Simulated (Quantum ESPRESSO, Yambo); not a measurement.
An input for Yambo 5.3.0 (KCl (Sylvite)):

```
HF_and_locXC
gw0
dyson
em1d
rim_cut
RandQpts= 1000000
RandGvec= 1 RL
EXXRLvcs= 66 Ry
VXCRLvcs= 264 Ry
Chimod= "HARTREE"
% BndsRnXd
 1 | 99 |
%
NGsBlkXd= 9 Ry
% LongDrXd
 1 | 1 | 1 |
%
% GbndRnge
 1 | 99 |
%
DysSolver= "n"
ExtendOut
GrFnTpXd= "T"
% EnRngeXd
 0 | 10 | eV
%
% DmRngeXd
 0.1 | 0.6 | eV
%
ETStpsXd= 80
% QPkrange
 1 | 1 | 7 | 10 |
%
```

```sh
OMP_NUM_THREADS=1 mpirun -n 4 yambo -F gw10.in -J gw10 -C gw10 > gw10.log
```

The stored states that it reads are on a 4×4×4 mesh. Symmetry: Fm-3m, No. 225, cubic system. The conventional cell has a = 6.293 Å, b = 6.293 Å, c = 6.293 Å, α = 90.00°, β = 90.00°, γ = 90.00°. Nearest to K lie 6 Cl at 3.15 Å. Nearest to Cl lie 6 K at 3.15 Å. Farther neighbours and most contacts between anions are not listed.

**Question.** Estimate wall time and host memory on 4 MPI ranks of Intel Xeon Platinum 8259CL at 2.50GHz (Skylake/Cascade Lake), shared host.

It took 4.4 min; on shared hardware allow 2.2 min to 8.8 min. Peak host memory was 2.0 GiB.

The screening grows as filled bands × empty bands × pairs of k points, times the square of the screening basis for the matrix.

[Paths, hosts, dates, memory and timing lines, banners, echoed tables and standing remarks are left out of the program output.]

[Logs are printed without paths, hosts, clocks, repeated set-up lines and the standing remarks that a program may print on its own settings, such as how far it seeks lower states.]

[Runs of the session that timed out or met a known fault of the program may be left out.]

[Hosts, paths, dates, database ids (printed as entryN), source tags and the programs' standing remarks are cut or masked in the printed files.]

[This study's Quantum ESPRESSO runs used version 7.5.]
